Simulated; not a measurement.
**SrCl2 (Fm-3m):V_Cl, thermodynamic levels from a 24-atom cell**

Charge states of V_Cl in SrCl2 (Fm-3m), set against the band edges. Model: a cell of 24 host atoms with 1 Cl taken out.

Main program and level: unnamed code; place-levels on PBE0 runs: charge-transition levels and formation energies with image-charge correction and potential alignment at the atomic sites.

Most raw output is cut from this account.

In doubt: a hybrid run on one k-point (in some of the runs), which bears on gaps, levels and energies.

### Step 1. Starting point

The cell holds 23 atoms: 8 Sr and 15 Cl. Its edges and angles: a = 9.954 Å, b = 9.954 Å, c = 9.954 Å, α = 60.0°, β = 60.0°, γ = 60.0°. It derives from SrCl2 (space group Fm-3m). Nearest the centre at fractional (0.375, 0.375, 0.375): Sr15 at 3.05 Å, Sr9 at 3.05 Å, Sr18 at 3.05 Å, Sr21 at 3.05 Å, Cl14 at 3.52 Å, Cl5 at 3.52 Å, Cl8 at 3.52 Å, Cl11 at 3.52 Å.

Coordinates:

```xyz
23
Lattice="0.0000 7.0388 7.0388 7.0388 0.0000 7.0388 7.0388 7.0388 0.0000" Properties=species:S:1:pos:R:3 pbc="T T T"
Sr    0.0000    0.0000    0.0000
Cl    1.7597    1.7597    1.7597
Sr    3.5194    3.5194    0.0000
Cl    8.7985    8.7985    5.2791
Cl    5.2791    5.2791    1.7597
Sr    3.5194    0.0000    3.5194
Cl    8.7985    5.2791    8.7985
Cl    5.2791    1.7597    5.2791
Sr    7.0388    3.5194    3.5194
Cl   12.3179    8.7985    8.7985
Cl    8.7985    5.2791    5.2791
Sr    0.0000    3.5194    3.5194
Cl    5.2791    8.7985    8.7985
Cl    1.7597    5.2791    5.2791
Sr    3.5194    7.0388    3.5194
Cl    8.7985   12.3179    8.7985
Cl    5.2791    8.7985    5.2791
Sr    3.5194    3.5194    7.0388
Cl    8.7985    8.7985   12.3179
Cl    5.2791    5.2791    8.7985
Sr    7.0388    7.0388    7.0388
Cl   12.3179   12.3179   12.3179
Cl    8.7985    8.7985    8.7985
```

The host's dielectric constants go in as inputs: 3.02 for the electrons alone, 7.80 with the ions, from a response run on this crystal (DFPT, PBEsol) at that run's own cell.

The cell's shortest repeat is 10.0 Å.

### Step 2. Charge states

A transition level is the Fermi level at which two charge states cost the same, so each charge needs its own total energy.

The cell holds 1 electron more than the neutral one, with a uniform background that keeps it neutral on the whole.

One of the inputs; charge, spin and start change from state to state.

qm1.ideal/input.yaml

```yaml
crystal:
  lattice:
    - [0.0, 3.51938633, 3.51938633]
    - [3.51938633, 0.0, 3.51938633]
    - [3.51938633, 3.51938633, 0.0]
  atoms:
    - { symbol: Sr, position: [0.0, 0.0, 0.0] }
    - { symbol: Cl, position: [0.75, 0.75, 0.75] }
    - { symbol: Cl, position: [0.25, 0.25, 0.25] }
  supercell: [2, 2, 2]
  defects: [{ vacancy: 1 }]
total_charge: -1
basis:
  ecutwfc: 420
  xc_grid: 2
hamiltonian:
  xc: pbe
kpoints:
  mp_grid: { grid: [1, 1, 1] }
scf:
  occupations: { method: fermi_dirac, width: 0.01 }
  max_iter: 100
output:
  forces: true
  charged_corrections:
    epsilon: 3.02
    static_epsilon: 7.8
    defect_position: [0.375, 0.375, 0.375]
  eigenvalues: true
checkpoint:
  write: "../qm1.ideal.run"
  compress: false
  write_wavefunctions: false
  write_every: 100000
```

Started as:

```sh
dft run input.yaml --threads 4 --pin off --max-ram 9420MiB --backend cpu --events-out ev --progress --plain --runs-dir out
```

Exact exchange opens the gap and lessens the self-interaction that spreads bound carriers; this run is a single point, since a relaxation would cost many times more.

The run of this state that the levels use, under PBE0:

qm1.hyb/input.yaml

```yaml
crystal:
  checkpoint: "../qm1.relax.run"
  host: checkpoint
total_charge: -1
basis:
  ecutwfc: 420
  xc_grid: 2
hamiltonian:
  xc: pbe0
kpoints:
  mp_grid: { grid: [1, 1, 1] }
scf:
  occupations: { method: fixed }
  max_iter: 100
output:
  forces: true
  charged_corrections:
    epsilon: 3.02
    static_epsilon: 7.8
    defect_position: [0.375, 0.375, 0.375]
  eigenvalues: true
  eigenstates: { localisation: true }
  populations: true
checkpoint:
  read: "../qm1.relax.run"
  write: "../qm1.hyb.run"
  compress: false
  write_wavefunctions: false
  write_every: 100000
```

First single points under PBE at the zone centre alone; times on 4 threads of Arm Neoverse V1, shared host:

```csv
charge,moment (μB),occupations,outcome,time
−1,0,fermi-dirac,converged,2.8 s
0,1,fermi-dirac,converged,5.5 s
```

Relaxations under PBE at the zone centre alone; times on 4 threads of Arm Neoverse V1, shared host:

```csv
charge,moment (μB),occupations,outcome,steps,largest displacement against the far atoms (Å),time
−1,0,fixed,converged,4,0.12,6.6 s
0,1,fixed,converged,4,0.08,14 s
```

Single points under PBE0 at the zone centre alone; times on 4 threads of Arm Neoverse V1, shared host:

```csv
charge,moment (μB),occupations,outcome,time
−1,0,fixed,converged,22 s
0,1,fixed,converged,49 s
```

Distances (Å) from the ideal centre to the nearest atoms after relaxation with PBE:

```csv
charge,moment (μB),1.,2.,3.,4.,5.,6.
−1,0,Sr 2.93,Sr 2.93,Sr 2.94,Sr 2.96,Cl 3.53,Cl 3.53
0,1,Sr 3.06,Sr 3.06,Sr 3.06,Sr 3.07,Cl 3.43,Cl 3.43
```

### Step 3. place-levels, PBE, the zone centre alone

levels.ideal.yaml

```yaml
host:
  run: host.ideal.run
states: [qm1.ideal.run, q0_M1.ideal.run]
chemical_potentials:
  Cl:
    energy: -1079.444193
    dataset: "<sha256 of the dataset>"
```

Started as:

```sh
dft place-levels levels.ideal.yaml -- --threads 4 --pin off --max-ram 9420MiB
```

Wall time 0.06 s (4 threads of Arm Neoverse V1, shared host).

Under PBE the gap is 5.23 eV, (0/−1) 5.02 eV.

### Step 4. What a wrong or other choice does

The levels are placed again with one choice changed, to see how much they rest on it.

levels.ideal.try.yaml is levels.ideal.yaml with these lines changed:

```diff
+epsilon: 1.0001
+static_epsilon: 1.0001
```

Started as:

```sh
dft place-levels levels.ideal.try.yaml -- --threads 4 --pin off --max-ram 9420MiB
```

Elapsed: 0.06 s, on 4 threads of Arm Neoverse V1, shared host.

The change: no screening of the image charge.

Levels in eV above the valence top; the changed ones are not the defect's:

```csv
,gap (eV),(0/−1)
changed,5.23,5.36
as set up,5.23,5.02
```

The largest shift is 0.34 eV, band-filling terms included.

### Step 5. place-levels, PBE, the zone centre alone

levels.relax.yaml is levels.ideal.try.yaml with these lines changed:

```diff
-  run: host.ideal.run
-states: [qm1.ideal.run, q0_M1.ideal.run]
+  run: host.relax.run
+states: [qm1.relax.run, q0_M1.relax.run]
-epsilon: 1.0001
-static_epsilon: 1.0001
```

Started as:

```sh
dft place-levels levels.relax.yaml -- --threads 4 --pin off --max-ram 9420MiB
```

Run time: 0.06 s. Hardware: 4 threads of Arm Neoverse V1, shared host.

Under PBE the gap is 5.23 eV, (0/−1) 4.62 eV.

### Step 6. What a wrong or other choice does

In this try the input is made faulty on purpose, to show what that does.

Another version of the file is tried.

levels.relax.try.yaml is levels.relax.yaml with these lines changed:

```diff
-  run: host.relax.run
+  run: qm1.relax.run
```

Started as:

```sh
dft place-levels levels.relax.try.yaml -- --threads 4 --pin off --max-ram 9420MiB
```

It took 0.02 s on 4 threads of Arm Neoverse V1, shared host.

The change: a defect cell named as host.

The command refused this file.

### Step 7. place-levels, PBE, one point at (¼, ¼, ¼)

The energy is taken again at one point at (¼, ¼, ¼), on the same structure.

qm1.quarter/input.yaml, as its differences from qm1.hyb/input.yaml of step 2:

```diff
@@ -8,5 +8,5 @@
 hamiltonian:
-  xc: pbe0
+  xc: pbe
 kpoints:
-  mp_grid: { grid: [1, 1, 1] }
+  mp_grid: { grid: [1, 1, 1], shift: [0.25, 0.25, 0.25] }
 scf:
@@ -25,3 +25,3 @@
   read: "../qm1.relax.run"
-  write: "../qm1.hyb.run"
+  write: "../qm1.quarter.run"
   compress: false
```

The job ended after 5.8 s (4 threads; peak memory 0.83 GiB; 21 s of CPU time).

levels.quarter.yaml is levels.relax.try.yaml with these lines changed:

```diff
-  run: qm1.relax.run
-states: [qm1.relax.run, q0_M1.relax.run]
+  run: host.quarter.run
+states: [qm1.quarter.run, q0_M1.quarter.run]
+geometry_from:
+  qm1.quarter.run: qm1.relax.run
+  q0_M1.quarter.run: q0_M1.relax.run
```

Started as:

```sh
dft place-levels levels.quarter.yaml -- --threads 4 --pin off --max-ram 9420MiB
```

Under PBE the gap is 5.24 eV, (0/−1) 4.86 eV.

### Step 8. Another choice

A choice is tested by changing it alone.

levels.quarter.try.yaml is levels.quarter.yaml with these lines changed:

```diff
+epsilon: 1.0001
+static_epsilon: 1.0001
```

Started as:

```sh
dft place-levels levels.quarter.try.yaml -- --threads 4 --pin off --max-ram 9420MiB
```

Wall time 0.09 s (4 threads of Arm Neoverse V1, shared host).

The change: no screening of the image charge.

Levels in eV above the valence top; the changed ones are not the defect's:

```csv
,gap (eV),(0/−1)
changed,5.24,5.44
as set up,5.24,4.86
```

The largest shift is 0.59 eV, band-filling terms included.

### Step 9. Levels against the band edges, PBE, a 2×2×2 shifted mesh

The energy is taken again at a 2×2×2 shifted mesh, on the same structure.

qm1.mesh/input.yaml

```yaml
crystal:
  checkpoint: "../qm1.relax.run"
  host: checkpoint
total_charge: -1
basis:
  ecutwfc: 420
  xc_grid: 2
hamiltonian:
  xc: pbe
kpoints:
  mp_grid: { grid: [2, 2, 2], shift: [0.5, 0.5, 0.5] }
scf:
  occupations: { method: fixed }
  max_iter: 100
output:
  forces: true
  charged_corrections:
    epsilon: 3.02
    static_epsilon: 7.8
    defect_position: [0.375, 0.375, 0.375]
  eigenvalues: true
checkpoint:
  read: "../qm1.relax.run"
  write: "../qm1.mesh.run"
  compress: false
  write_wavefunctions: false
  write_every: 100000
```

Run time: 19 s. Hardware: 4 threads; peak memory 1.7 GiB; 75 s of CPU time.

levels.mesh.yaml

```yaml
host:
  run: host.mesh.run
states: [qm1.mesh.run, q0_M1.mesh.run]
geometry_from:
  qm1.mesh.run: qm1.relax.run
  q0_M1.mesh.run: q0_M1.relax.run
chemical_potentials:
  Cl:
    energy: -1079.444193
    dataset: "<sha256 of the dataset>"
```

Started as:

```sh
dft place-levels levels.mesh.yaml -- --threads 4 --pin off --max-ram 9420MiB
```

It took 0.09 s on 4 threads.

Under PBE the gap is 5.24 eV, (0/−1) 5.07 eV.

### Step 10. A changed set-up

levels.mesh.try.yaml is levels.mesh.yaml with these lines changed:

```diff
+epsilon: 3.02
+static_epsilon: 3.02
```

Started as:

```sh
dft place-levels levels.mesh.try.yaml -- --threads 4 --pin off --max-ram 9420MiB
```

The job ended after 0.09 s (4 threads of Arm Neoverse V1, shared host).

The change: the electronic dielectric constant for relaxed ions.

Levels in eV above the valence top; the changed ones are not the defect's:

```csv
,gap (eV),(0/−1)
changed,5.24,5.35
as set up,5.24,5.07
```

The largest shift is 0.28 eV, band-filling terms included.

### Step 11. Levels against the band edges, PBE, a 2×2×2 Γ-centred mesh

The energy is taken again at a 2×2×2 Γ-centred mesh, on the same structure.

qm1.mesh0/input.yaml, as its differences from qm1.mesh/input.yaml of step 9:

```diff
@@ -10,3 +10,3 @@
 kpoints:
-  mp_grid: { grid: [2, 2, 2], shift: [0.5, 0.5, 0.5] }
+  mp_grid: { grid: [2, 2, 2] }
 scf:
@@ -23,3 +23,3 @@
   read: "../qm1.relax.run"
-  write: "../qm1.mesh.run"
+  write: "../qm1.mesh0.run"
   compress: false
```

Wall time 15 s (4 threads); peak memory 2 GiB.

levels.mesh0.yaml

```yaml
host:
  run: host.mesh0.run
states: [qm1.mesh0.run, q0_M1.mesh0.run]
geometry_from:
  qm1.mesh0.run: qm1.relax.run
  q0_M1.mesh0.run: q0_M1.relax.run
chemical_potentials:
  Cl:
    energy: -1079.444193
    dataset: "<sha256 of the dataset>"
```

Started as:

```sh
dft place-levels levels.mesh0.yaml -- --threads 4 --pin off --max-ram 9420MiB
```

The job ended after 0.09 s (4 threads).

Under PBE the gap is 5.24 eV, (0/−1) 5.08 eV.

### Step 12. What a wrong or other choice does

levels.mesh0.try.yaml is levels.mesh0.yaml with these lines changed:

```diff
+defect_position:
+  qm1.mesh0.run: [0.675, 0.675, 0.675]
```

Started as:

```sh
dft place-levels levels.mesh0.try.yaml -- --threads 4 --pin off --max-ram 9420MiB
```

Elapsed: 0.09 s, on 4 threads of Arm Neoverse V1, shared host.

The change: the charge placed away from the defect.

The command refused this file.

### Step 13. Levels against the band edges, PBE, a 3×3×3 Γ-centred mesh

The energy is taken again at a 3×3×3 Γ-centred mesh, on the same structure.

qm1.mesh3/input.yaml, as its differences from qm1.mesh0/input.yaml of step 11:

```diff
@@ -10,3 +10,3 @@
 kpoints:
-  mp_grid: { grid: [2, 2, 2] }
+  mp_grid: { grid: [3, 3, 3] }
 scf:
@@ -23,3 +23,3 @@
   read: "../qm1.relax.run"
-  write: "../qm1.mesh0.run"
+  write: "../qm1.mesh3.run"
   compress: false
```

Elapsed: 58 s, on 4 threads; peak memory 2.2 GiB.

levels.mesh3.yaml

```yaml
host:
  run: host.mesh3.run
states: [qm1.mesh3.run, q0_M1.mesh3.run]
geometry_from:
  qm1.mesh3.run: qm1.relax.run
  q0_M1.mesh3.run: q0_M1.relax.run
chemical_potentials:
  Cl:
    energy: -1079.444193
    dataset: "<sha256 of the dataset>"
```

Started as:

```sh
dft place-levels levels.mesh3.yaml -- --threads 4 --pin off --max-ram 9420MiB
```

Elapsed: 0.1 s, on 4 threads.

Under PBE the gap is 5.24 eV, (0/−1) 5.07 eV.

### Step 14. Levels against the band edges, PBE0

A charged cell interacts with its images and the background, and its potential has another zero than the host's. place-levels removes the first by a point-charge model, screened by the static dielectric constant since the ions have relaxed around the charge, and the second by comparing potentials at atoms far from the defect.

The host is a run of the defect-free crystal in the same cutoffs, grids and k-points, so that basis and sampling errors cancel in part in the differences. The host is run in a cell of 3 atoms on a matching mesh. Its band edges are searched through the zone by a band path, so the gap is smaller than, or equal to, that on the mesh. Chemical potentials are energies per atom of Cl (Cl2 molecule), run with the same functional and cutoff.

levels.hyb.yaml

```yaml
host:
  run: host.hyb.run
states: [qm1.hyb.run, q0_M1.hyb.run]
geometry_from:
  qm1.hyb.run: qm1.relax.run
  q0_M1.hyb.run: q0_M1.relax.run
chemical_potentials:
  Cl:
    energy: -1080.274349
    dataset: "<sha256 of the dataset>"
```

Started as:

```sh
dft place-levels levels.hyb.yaml -- --threads 4 --pin off --max-ram 9420MiB
```

It took 0.1 s on 4 threads.

Under PBE0 the gap is 7.26 eV, (0/−1) 6.08 eV; the stage before (PBE, at other k-points) gave a gap of 5.24 eV and levels within 1.01 eV of these.

Levels between the charges placed, in eV above the valence top:

```csv
,gap (eV),(0/−1)
PBE0,7.26,6.08
```

Corrections by state:

```csv
charge,moment (μB),image terms and alignment (eV),band filling (eV),ε used,"over the lowest of its charge, as the program ranks them, band filling apart (eV)"
0,1.0,0.000,-,-,0.000
−1,0.0,0.548,-,7.80,0.000
```

From the program's caveats on the states, each cut to its opening words:

- charge 0 (1 μB), −1: its only k-point is the zone centre, where a defect's energies can be off by tenths of an eV or more
- charge 0 (1 μB): its alignment with the host at atomic sites is doubtful: the mean over the far sites moves by +0.0682 eV from their farther parts to their nearer, more than [...]
- charge 0 (1 μB): flagged: stability check not made
- charge −1: how wide its charge is, is not read beside other atoms or cores, and a band state would take no correction
- charge −1: its alignment with the host at atomic sites is doubtful: the mean over the far sites moves by -0.1149 eV from their farther parts to their nearer, more than [...]

Chemical potentials of the elements' reference phases, run alike. Formation energies (elemental references), with the Fermi level at the valence top and at the conduction bottom (gap 7.26 eV):

```csv
charge,at valence top (eV),at conduction bottom (eV),correction included (eV)
0,4.46,4.46,0.00
−1,10.53,3.28,0.55
```

| Fermi level (eV) | lowest formation energy (eV) |
| --- | --- |
| 0.00 | 4.46 |
| 0.66 | 4.46 |
| 1.32 | 4.46 |
| 1.98 | 4.46 |
| 2.64 | 4.46 |
| 3.30 | 4.46 |
| 3.96 | 4.46 |
| 4.62 | 4.46 |
| 5.28 | 4.46 |
| 5.94 | 4.46 |
| 6.60 | 3.94 |
| 7.26 | 3.28 |

### Step 15. Another choice

levels.hyb.try.yaml is levels.hyb.yaml with these lines changed:

```diff
+epsilon: 500.0
+static_epsilon: 500.0
```

Started as:

```sh
dft place-levels levels.hyb.try.yaml -- --threads 4 --pin off --max-ram 9420MiB
```

It took 0.1 s on 4 threads of Arm Neoverse V1, shared host.

The change: a very large dielectric constant, which removes the point-charge term and changes the alignment.

Levels in eV above the valence top; the changed ones are not the defect's:

```csv
,gap (eV),(0/−1)
changed,7.26,5.88
as set up,7.26,6.08
```

The largest shift is 0.20 eV.

### Step 16. The ladder

Levels between neighbouring charges, in eV above each run's own valence top:

```csv
,gap (eV),(0/−1),CPU time a state at this stage (restarts are quicker than cold starts)
"PBE on ideal sites, zone centre alone",5.23,5.02,15 s
"PBE, zone centre alone (relaxations)",5.23,4.62,39 s
"PBE, (¼, ¼, ¼)",5.24,4.86,41 s
"PBE, 2×2×2 shifted mesh",5.24,5.07,2 min
"PBE, 2×2×2 Γ-centred mesh",5.24,5.08,96 s
"PBE, 3×3×3 Γ-centred mesh",5.24,5.07,6.5 min
"PBE0 on PBE structures, zone centre alone",7.26,6.08,2.2 min
```

### Step 17. Summary of results

| Quantity | Value |
| --- | --- |
| gap of the host | 7.26 eV (PBE0) |
| level (0/minus 1) | 6.08 eV above the valence top |
| lowest of the charges placed, just above the valence top (0.02 eV) | 0 |
| lowest of the charges placed, just below the conduction bottom (0.02 eV) | −1 |
| lowest formation energy at mid-gap of the charges run, elemental references | 4.46 eV |

**Reading.** Of the charges placed (−1 and 0), the lowest changes at 6.08 eV (0/−1) above the valence top, in a gap of 7.26 eV. Charges above 0 and below −1 were not placed, so these runs say nothing of levels that involve them. States placed: 0 at 1 μB; −1 at 0 μB. Other spin states or structures, where not listed, weren't placed. Under PBE, the change of sampling (one point at (¼, ¼, ¼) against a 3×3×3 Γ-centred mesh) moves a level by 0.22 eV, which is the scale of doubt on levels at the coarser sampling. Under PBE, the change of sampling (one point at (¼, ¼, ¼) against a 2×2×2 Γ-centred mesh) moves a level by 0.23 eV, which is the scale of doubt on levels at the coarser sampling. Under PBE, the change of sampling (one point at (¼, ¼, ¼) against a 2×2×2 shifted mesh) moves a level by 0.22 eV, which is the scale of doubt on levels at the coarser sampling. Under PBE, the change of sampling (the zone centre alone against a 3×3×3 Γ-centred mesh) moves a level by 0.45 eV, which is the scale of doubt on levels at the coarser sampling. Under PBE, the change of sampling (the zone centre alone against a 2×2×2 Γ-centred mesh) moves a level by 0.46 eV, which is the scale of doubt on levels at the coarser sampling. Under PBE, the change of sampling (the zone centre alone against a 2×2×2 shifted mesh) moves a level by 0.45 eV, which is the scale of doubt on levels at the coarser sampling. Under PBE, the change of sampling (the zone centre alone against one point at (¼, ¼, ¼)) moves a level by 0.23 eV, which is the scale of doubt on levels at the coarser sampling. The program doubts the alignment of potentials for at least one state, a sign that the cell is small. What this leaves open: sampling at the zone centre alone can move energies of charged and open-shell states by tenths of an eV or more in cells of this size; where a gas molecule sets a chemical potential or the host's formation energy, its binding is uncorrected; the structures are those of PBE.

[Logs are printed without paths, hosts, clocks, repeated set-up lines and the standing remarks that a program may print on its own settings, such as how far it seeks lower states.]

[Hosts, paths, dates, database ids (printed as entryN), source tags and the programs' standing remarks are cut or masked in the printed files.]

[Where a table of states has a column of steps, it counts the stored structures, which are thinned; the runs took as many ionic steps or more.]

[A defect's name tells the site on which it was built; relaxed atoms can leave that site.]

[For some hosts the program warned that the k-mesh of the response run may be too coarse for force constants and the static dielectric constant; such warnings are not shown here.]
